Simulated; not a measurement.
# NbRu: how far a computed U hangs on its recipe, part 2 of 2

Wanted: U for Nb and Ru in NbRu without fitting to experiment, with its cost and its spread between recipes.

functionals named at each step; plane waves, collinear spin, no spin–orbit coupling.

So far, computed U (eV): step 4 (PBE, one cell) 3.16; step 5 (PBE, q-mesh 2×2×2) 2.65; step 7 (PBE, shifted q-mesh 2×2×2) 2.68.

## Step 8: PBE, one cell, self-consistent

Level of this step: PBE with U on Nb d by self-consistent linear response and U on Ru d by self-consistent linear response, ortho-atomic projectors.

The one-shot value comes from a state without U, which may be far from the corrected one. Cycling feeds each U back until it stands.

input.yaml

```yaml
crystal:
  lattice:
    - [3.184, 0.0, 0.0]
    - [0.0, 3.184, 0.0]
    - [0.0, 0.0, 3.184]
  atoms:
    - { symbol: Nb, position: [0.0, 0.0, 0.0] }
    - { symbol: Ru, position: [0.5, 0.5, 0.5] }
kpoints:
  mp_grid: { grid: [9, 9, 9] }
hamiltonian:
  xc: pbe
  hubbard:
    sites:
      - { species: Nb, l: d, u_eff: self-consistent }
      - { species: Ru, l: d, u_eff: self-consistent }
    projectors: ortho-atomic
    lr: { max_cycles: 12 }
scf:
  occupations: { method: fermi_dirac, width: 0.1 }
output:
  eigenvalues: true
magnetization:
  spin_polarized: false
```

Command:

```
dft run input.yaml --threads 4 --pin off --max-ram 8192MiB --backend cpu --events-out ev --progress --plain --runs-dir out
```

Numbers of over 12 decimals in the logs are rounded to 6 here.

Log:

```text
[...]
LR-U cycle 1: input U_eff = [0.000, 0.000] eV
Crystal: 2 atoms, lattice volume = 32.279 Å³
Basis set: ecut = 420 eV, 619 PW (Γ)
Bands: 19, of which v1, the nominal top of the filled ones, is band 15 counted from 1 (14 counted from 0)
Symmetry: 48 space group operations
[...]
k-points: 35 of 729
[...]
--- Band table (eV; the first three rows and the last of 35) ---
  k-point 0: bands = [... 11 lower, 17.5827, 17.5827, 17.5827, 21.3080, 21.3080, 23.6561, 23.6561, 23.6561]
  k-point 1: bands = [... 11 lower, 17.5502, 17.5502, 17.6590, 21.0192, 21.4171, 23.0448, 23.0448, 23.4951]
  k-point 2: bands = [... 11 lower, 17.4838, 17.4838, 17.8686, 20.2593, 21.6937, 21.9202, 21.9202, 23.0772]
  k-point 34: bands = [... 11 lower, 17.8317, 17.8317, 17.8758, 20.5199, 20.5199, 23.4791, 23.4791, 28.0603]
Occupation matrices written to <dir>
[key lines of the parts left out:]
SCF converged after 10 iterations
Free energy (F): -10423.699914 eV
Fermi energy:    20.485716 eV
```

Run time: 6.2 s. Hardware: 4 threads of Arm Neoverse V1, shared host; peak memory 0.29 GiB; 22 s of CPU time.

U by cycle:

```
cycle  U put in (eV)  largest change (eV)
    1              0                  4.2
    2     3.17, 4.21                0.061
    3     3.10, 4.22               9.6e-4
```

The response of each shell:

```
site  electrons  χ₀ (1/eV)  χ (1/eV)  U (eV)
 Nb1      3.977    -0.7613   -0.2268    3.11
 Ru2      7.475    -0.7984   -0.1852    4.22
```

For Nb1 the on-site elements alone give 1/χ₀ − 1/χ = 3.09 eV, the inverses of the full matrices 1.19 eV, and the program reports 3.11 eV, after an interpolation towards a dense mesh that it makes on unshifted meshes and on single cells of several shells. The state, moments and gap printed next belong to the closing SCF at this U.

This step gave:

| Item | Value |
| --- | --- |
| magnetization | 0 μB |
| final state | non-magnetic |

U on Nb is 3.11 eV here against 3.16 eV (-2 %) in the run that differs in self-consistency alone (PBE, one cell), at 3.5 times its CPU time. Both come from one cell, whose images are shifted too.

Spin is switched off in this run, so a non-magnetic state is imposed, not found.

## Step 9: PBE, q-mesh 2×2×2, atomic projectors

The orbitals on which electrons are counted define U, so another set of projectors gives another number.

input.yaml, the sections that differ from step 8:

```yaml
kpoints:
  mp_grid: { grid: [10, 10, 10] }
hamiltonian:
  xc: pbe
  hubbard:
    sites:
      - { species: Nb, l: d, u_eff: linear-response }
      - { species: Ru, l: d, u_eff: linear-response }
    projectors: atomic
    lr: { qmesh: [2, 2, 2] }
# crystal, scf, output, magnetization: as in step 8
```

Log:

```text
[...]
LR-U cycle 1: input U_eff = [0.000, 0.000] eV
Crystal: 2 atoms, lattice volume = 32.279 Å³
Basis set: ecut = 420 eV, 619 PW (Γ)
Bands: 19, of which v1, the nominal top of the filled ones, is band 15 counted from 1 (14 counted from 0)
Symmetry: 48 space group operations
[...]
k-points: 56 of 1000
[...]
--- Band table (eV; the first three rows and the last of 56) ---
  k-point 0: bands = [... 11 lower, 17.0970, 17.0970, 17.0970, 20.9702, 20.9702, 23.3943, 23.3943, 23.3943]
  k-point 1: bands = [... 11 lower, 17.0683, 17.0683, 17.1717, 20.7243, 21.0642, 22.8686, 22.8686, 23.2526]
  k-point 2: bands = [... 11 lower, 17.0054, 17.0054, 17.3821, 20.0610, 21.3195, 21.8198, 21.8198, 22.8713]
  k-point 55: bands = [... 11 lower, 17.2907, 17.2907, 17.2907, 19.9586, 19.9586, 23.3401, 23.3401, 27.7719]
Occupation matrices written to <dir>
[key lines of the parts left out:]
SCF converged after 10 iterations
Free energy (F): -10424.700792 eV
Fermi energy:    20.117464 eV
```

Wall time 20 s (4 threads); peak memory 0.45 GiB.

The response of each shell:

```
site  electrons  χ₀ (1/eV)  χ (1/eV)  U (eV)
 Nb1      5.863     -1.189   -0.3122    2.46
 Ru2      8.202    -0.8841   -0.1589    5.36
```

For Nb1 the on-site elements alone give 1/χ₀ − 1/χ = 2.36 eV, the inverses of the full matrices 2.15 eV, and the program reports 2.46 eV, after an interpolation towards a dense mesh that it makes on unshifted meshes and on single cells of several shells. The state, moments and gap printed next belong to the closing SCF at this U.

Read from the output:

```
magnetization : 0 μB
final state   : non-magnetic
```

U on Nb is 2.46 eV here against 2.65 eV (-7 %) in the run that differs in the projectors alone (PBE, q-mesh 2×2×2), at 0.99 times its CPU time.

Spin is switched off in this run, so a non-magnetic state is imposed, not found.

## Step 10: PBE, q-mesh 2×2×2, cutoff 520 eV

A mesh of wavevectors stands for a supercell in which the shifted site is farther from its images. Changed on purpose: cutoff 520 eV.

input.yaml, as its differences from that of step 9:

```diff
@@ -16,3 +16,3 @@
       - { species: Ru, l: d, u_eff: linear-response }
-    projectors: atomic
+    projectors: ortho-atomic
     lr: { qmesh: [2, 2, 2] }
@@ -24 +24,3 @@
   spin_polarized: false
+basis:
+  ecutwfc: 520.0
```

Log:

```text
[...]
LR-U cycle 1: input U_eff = [0.000, 0.000] eV
Crystal: 2 atoms, lattice volume = 32.279 Å³
Basis set: ecut = 520 eV, 895 PW (Γ)
Bands: 19, of which v1, the nominal top of the filled ones, is band 15 counted from 1 (14 counted from 0)
Symmetry: 48 space group operations
[...]
k-points: 56 of 1000
[...]
--- Band table (eV; the first three rows and the last of 56) ---
  k-point 0: bands = [... 11 lower, 17.5841, 17.5841, 17.5841, 21.2985, 21.2985, 23.6252, 23.6252, 23.6252]
  k-point 1: bands = [... 11 lower, 17.5583, 17.5583, 17.6467, 21.0631, 21.3874, 23.1137, 23.1137, 23.4932]
  k-point 2: bands = [... 11 lower, 17.5018, 17.5018, 17.8224, 20.4292, 21.6219, 22.1093, 22.1093, 23.1407]
  k-point 55: bands = [... 11 lower, 17.7812, 17.7812, 17.7812, 20.4157, 20.4157, 23.6601, 23.6601, 27.7307]
Occupation matrices written to <dir>
[key lines of the parts left out:]
SCF converged after 10 iterations
Free energy (F): -10424.306306 eV
Fermi energy:    20.469672 eV
```

It took 24 s on 4 threads; peak memory 0.52 GiB; 91 s of CPU time.

The response of each shell:

```
site  electrons  χ₀ (1/eV)  χ (1/eV)  U (eV)
 Nb1      4.151     -1.365   -0.3044    2.65
 Ru2      7.299     -1.321   -0.2092    4.15
```

For Nb1 the on-site elements alone give 1/χ₀ − 1/χ = 2.55 eV, the inverses of the full matrices 2.34 eV, and the program reports 2.65 eV, after an interpolation towards a dense mesh that it makes on unshifted meshes and on single cells of several shells. The state, moments and gap printed next belong to the closing SCF at this U.

Read from the output:

| Item | Value |
| --- | --- |
| magnetization | 0 μB |
| final state | non-magnetic |

U on Nb is 2.65 eV here against 2.65 eV (-0.0 %) in the run that differs in the settings alone (PBE, q-mesh 2×2×2), at 1.2 times its CPU time. The cutoffs differ too.

Spin is switched off in this run, so a non-magnetic state is imposed, not found.

## Step 11: PBE, q-mesh 3×3×3

A mesh of wavevectors stands for a supercell in which the shifted site is farther from its images.

input.yaml, the sections that differ from step 10:

```yaml
kpoints:
  mp_grid: { grid: [9, 9, 9] }
hamiltonian:
  xc: pbe
  hubbard:
    sites:
      - { species: Nb, l: d, u_eff: linear-response }
      - { species: Ru, l: d, u_eff: linear-response }
    projectors: ortho-atomic
    lr: { qmesh: [3, 3, 3] }
# crystal, scf, output, magnetization: as in step 10
# basis: removed
```

Log:

```text
[...]
LR-U cycle 1: input U_eff = [0.000, 0.000] eV
Crystal: 2 atoms, lattice volume = 32.279 Å³
Basis set: ecut = 420 eV, 619 PW (Γ)
Bands: 19, of which v1, the nominal top of the filled ones, is band 15 counted from 1 (14 counted from 0)
Symmetry: 48 space group operations
[...]
k-points: 35 of 729
[...]
--- Band table (eV; the first three rows and the last of 35) ---
  k-point 0: bands = [... 11 lower, 17.5501, 17.5501, 17.5501, 21.2921, 21.2921, 23.6250, 23.6250, 23.6250]
  k-point 1: bands = [... 11 lower, 17.5179, 17.5179, 17.6264, 21.0033, 21.4011, 23.0138, 23.0138, 23.4639]
  k-point 2: bands = [... 11 lower, 17.4520, 17.4520, 17.8362, 20.2430, 21.6775, 21.8882, 21.8882, 23.0461]
  k-point 34: bands = [... 11 lower, 17.7955, 17.7955, 17.8391, 20.5036, 20.5036, 23.4638, 23.4638, 28.0550]
Occupation matrices written to <dir>
[key lines of the parts left out:]
SCF converged after 10 iterations
Free energy (F): -10424.103384 eV
Fermi energy:    20.463417 eV
```

It took 31 s on 4 threads; peak memory 0.55 GiB.

Bare and screened response, and U:

```
site  electrons  χ₀ (1/eV)  χ (1/eV)  U (eV)
 Nb1      4.148     -1.431   -0.3050    2.73
 Ru2      7.297     -1.311   -0.2060    4.27
```

For Nb1 the on-site elements alone give 1/χ₀ − 1/χ = 2.58 eV, the inverses of the full matrices 2.61 eV, and the program reports 2.73 eV, after an interpolation towards a dense mesh that it makes on unshifted meshes and on single cells of several shells. The state, moments and gap printed next belong to the closing SCF at this U.

Read from the output:

```yaml
magnetization: 0 μB
final_state: non-magnetic
```

U on Nb is 2.73 eV here against 3.16 eV (-14 %) in the run that differs in the way the response is sampled alone (PBE, one cell), at 19 times its CPU time.

Spin is switched off in this run, so a non-magnetic state is imposed, not found.

## Step 12: PBE, supercell ×2

An explicit supercell repeats the cell in place of a mesh of wavevectors.

input.yaml, as its differences from that of step 11:

```diff
@@ -9,3 +9,3 @@
 kpoints:
-  mp_grid: { grid: [9, 9, 9] }
+  mp_grid: { grid: [10, 10, 10] }
 hamiltonian:
@@ -17,3 +17,3 @@
     projectors: ortho-atomic
-    lr: { qmesh: [3, 3, 3] }
+    lr_supercell: 2
 scf:
```

Log:

```text
[...]
LR-U cycle 1: input U_eff = [0.000, 0.000] eV
Crystal: 2 atoms, lattice volume = 32.279 Å³
Basis set: ecut = 420 eV, 619 PW (Γ)
Bands: 19, of which v1, the nominal top of the filled ones, is band 15 counted from 1 (14 counted from 0)
Symmetry: 48 space group operations
[...]
k-points: 56 of 1000
[...]
--- Band table (eV; the first three rows and the last of 56) ---
  k-point 0: bands = [... 11 lower, 17.5846, 17.5846, 17.5846, 21.2986, 21.2986, 23.6253, 23.6253, 23.6253]
  k-point 1: bands = [... 11 lower, 17.5587, 17.5587, 17.6472, 21.0632, 21.3875, 23.1139, 23.1139, 23.4934]
  k-point 2: bands = [... 11 lower, 17.5022, 17.5022, 17.8228, 20.4292, 21.6220, 22.1095, 22.1095, 23.1409]
  k-point 55: bands = [... 11 lower, 17.7815, 17.7815, 17.7815, 20.4158, 20.4158, 23.6602, 23.6602, 27.7317]
Occupation matrices written to <dir>
[key lines of the parts left out:]
SCF converged after 10 iterations
Free energy (F): -10424.301404 eV
Fermi energy:    20.469884 eV
```

The job ended after 68 s (4 threads; peak memory 1.6 GiB; 4.4 min of CPU time).

The result:

```
site  electrons  U (eV)
 Nb1      4.151    2.65
 Ru2      7.299    4.15
```

Numbers from this step:

| Quantity | Value |
| --- | --- |
| magnetization | 0 μB |
| final state | non-magnetic |

U on Nb is 2.65 eV here against 2.65 eV (+0.0 %) in the run that differs in the way the response is sampled alone (PBE, q-mesh 2×2×2), at 3.5 times its CPU time.

Spin is switched off in this run, so a non-magnetic state is imposed, not found.

## Step 13: PBE, q-mesh 2×2×2, self-consistent

The one-shot value comes from a state without U, which may be far from the corrected one. Cycling feeds each U back until it stands.

input.yaml, the sections that differ from step 12:

```yaml
hamiltonian:
  xc: pbe
  hubbard:
    sites:
      - { species: Nb, l: d, u_eff: self-consistent }
      - { species: Ru, l: d, u_eff: self-consistent }
    projectors: ortho-atomic
    lr: { qmesh: [2, 2, 2], max_cycles: 10 }
# crystal, kpoints, scf, output, magnetization: as in step 12
```

Log:

```text
[...]
LR-U cycle 1: input U_eff = [0.000, 0.000] eV
Crystal: 2 atoms, lattice volume = 32.279 Å³
Basis set: ecut = 420 eV, 619 PW (Γ)
Bands: 19, of which v1, the nominal top of the filled ones, is band 15 counted from 1 (14 counted from 0)
Symmetry: 48 space group operations
[...]
k-points: 56 of 1000
[...]
--- Band table (eV; the first three rows and the last of 56) ---
  k-point 0: bands = [... 11 lower, 17.5790, 17.5790, 17.5790, 21.3005, 21.3005, 23.6271, 23.6271, 23.6271]
  k-point 1: bands = [... 11 lower, 17.5529, 17.5529, 17.6415, 21.0651, 21.3894, 23.1161, 23.1161, 23.4953]
  k-point 2: bands = [... 11 lower, 17.4959, 17.4959, 17.8167, 20.4310, 21.6241, 22.1124, 22.1124, 23.1432]
  k-point 55: bands = [... 11 lower, 17.7885, 17.7885, 17.7885, 20.4201, 20.4201, 23.6597, 23.6597, 27.7344]
Occupation matrices written to <dir>
[key lines of the parts left out:]
SCF converged after 10 iterations
Free energy (F): -10424.180522 eV
Fermi energy:    20.472920 eV
```

Elapsed: 58 s, on 4 threads; peak memory 0.47 GiB; 3.7 min of CPU time.

U by cycle:

```
cycle  U put in (eV)  largest change (eV)
    1              0                  4.1
    2     2.65, 4.15                0.072
    3     2.72, 4.19               5.8e-4
```

Bare and screened response, and U:

```
site  electrons  χ₀ (1/eV)  χ (1/eV)  U (eV)
 Nb1      3.991     -1.423   -0.3010    2.72
 Ru2      7.470     -1.148   -0.2028    4.19
```

For Nb1 the on-site elements alone give 1/χ₀ − 1/χ = 2.62 eV, the inverses of the full matrices 2.40 eV, and the program reports 2.72 eV, after an interpolation towards a dense mesh that it makes on unshifted meshes and on single cells of several shells. The state, moments and gap printed next belong to the closing SCF at this U.

Numbers from this step:

```
magnetization : 0 μB
final state   : non-magnetic
```

U on Nb is 2.72 eV here against 2.65 eV (+3 %) in the run that differs in self-consistency alone (PBE, q-mesh 2×2×2), at 2.9 times its CPU time.

Spin is switched off in this run, so a non-magnetic state is imposed, not found.

## Step 14: Comparison

```
                                 run    k-mesh  state of the response  U(Nb) (eV)  U(Ru) (eV)  CPU time
                                 PBE  13×13×13                      -           0           0     2.4 s
                       PBE, one cell     9×9×9      spin switched off        3.16        4.21     6.4 s
                   PBE, q-mesh 2×2×2  10×10×10      spin switched off        2.65        4.15      76 s
           PBE, shifted q-mesh 2×2×2  12×12×12      spin switched off        2.68        4.23      86 s
      PBE, one cell, self-consistent     9×9×9      spin switched off        3.11        4.22      22 s
PBE, q-mesh 2×2×2, atomic projectors  10×10×10      spin switched off        2.46        5.36      75 s
    PBE, q-mesh 2×2×2, cutoff 520 eV  10×10×10      spin switched off        2.65        4.15      91 s
                   PBE, q-mesh 3×3×3     9×9×9      spin switched off        2.73        4.27     2 min
                   PBE, supercell ×2  10×10×10      spin switched off        2.65        4.15   4.4 min
  PBE, q-mesh 2×2×2, self-consistent  10×10×10      spin switched off        2.72        4.19   3.7 min
```

## Step 15: Outcome

```
U(Nb), one-shot value on the finest mesh : 2.73 eV
U(Nb), self-consistent (q-mesh 2×2×2)    : 2.72 eV
range of U(Nb) over these recipes        : 2.46 to 3.16 eV
```

In words: Linear response puts U for Nb in NbRu at 2.7 eV (PBE, q-mesh 3×3×3), and the recipes tried spread from 2.5 to 3.2 eV. The cheapest one-shot value (PBE, one cell) is 3.16 eV and that on the finest mesh (PBE, q-mesh 3×3×3) 2.73 eV, +16 % apart, at 19 times the CPU time. Iterating U to self-consistency took 3 cycles and ends at 2.72 eV, against 2.65 eV in one shot on the same sampling. The magnetic states on which the responses were measured: spin switched off; 3 starts finished among the 3 run to choose the order. Where spin is off, a magnetic state at the computed U was not tried and could lie lower.

1 further run of the session is left out of this account and of its counts and ranges: runs hit by known faults of a program or its files, repeats, responses too ill-conditioned to give a U, cells squeezed past sense, harmless faults, or fits whose shells could not be counted again from the structure.

[Logs and program files are shortened in this print: banners, set-up blocks, solver, clock and traceback lines can be left out without a mark of their own.]

[Logs are printed without paths, hosts, clocks, repeated set-up lines and the standing remarks that a program may print on its own settings, such as how far it seeks lower states.]

[Hosts, paths, dates, database ids (printed as entryN), source tags and the programs' standing remarks are cut or masked in the printed files.]

[Where a cell is said to come from a database of computed structures, the database is the Materials Project.]
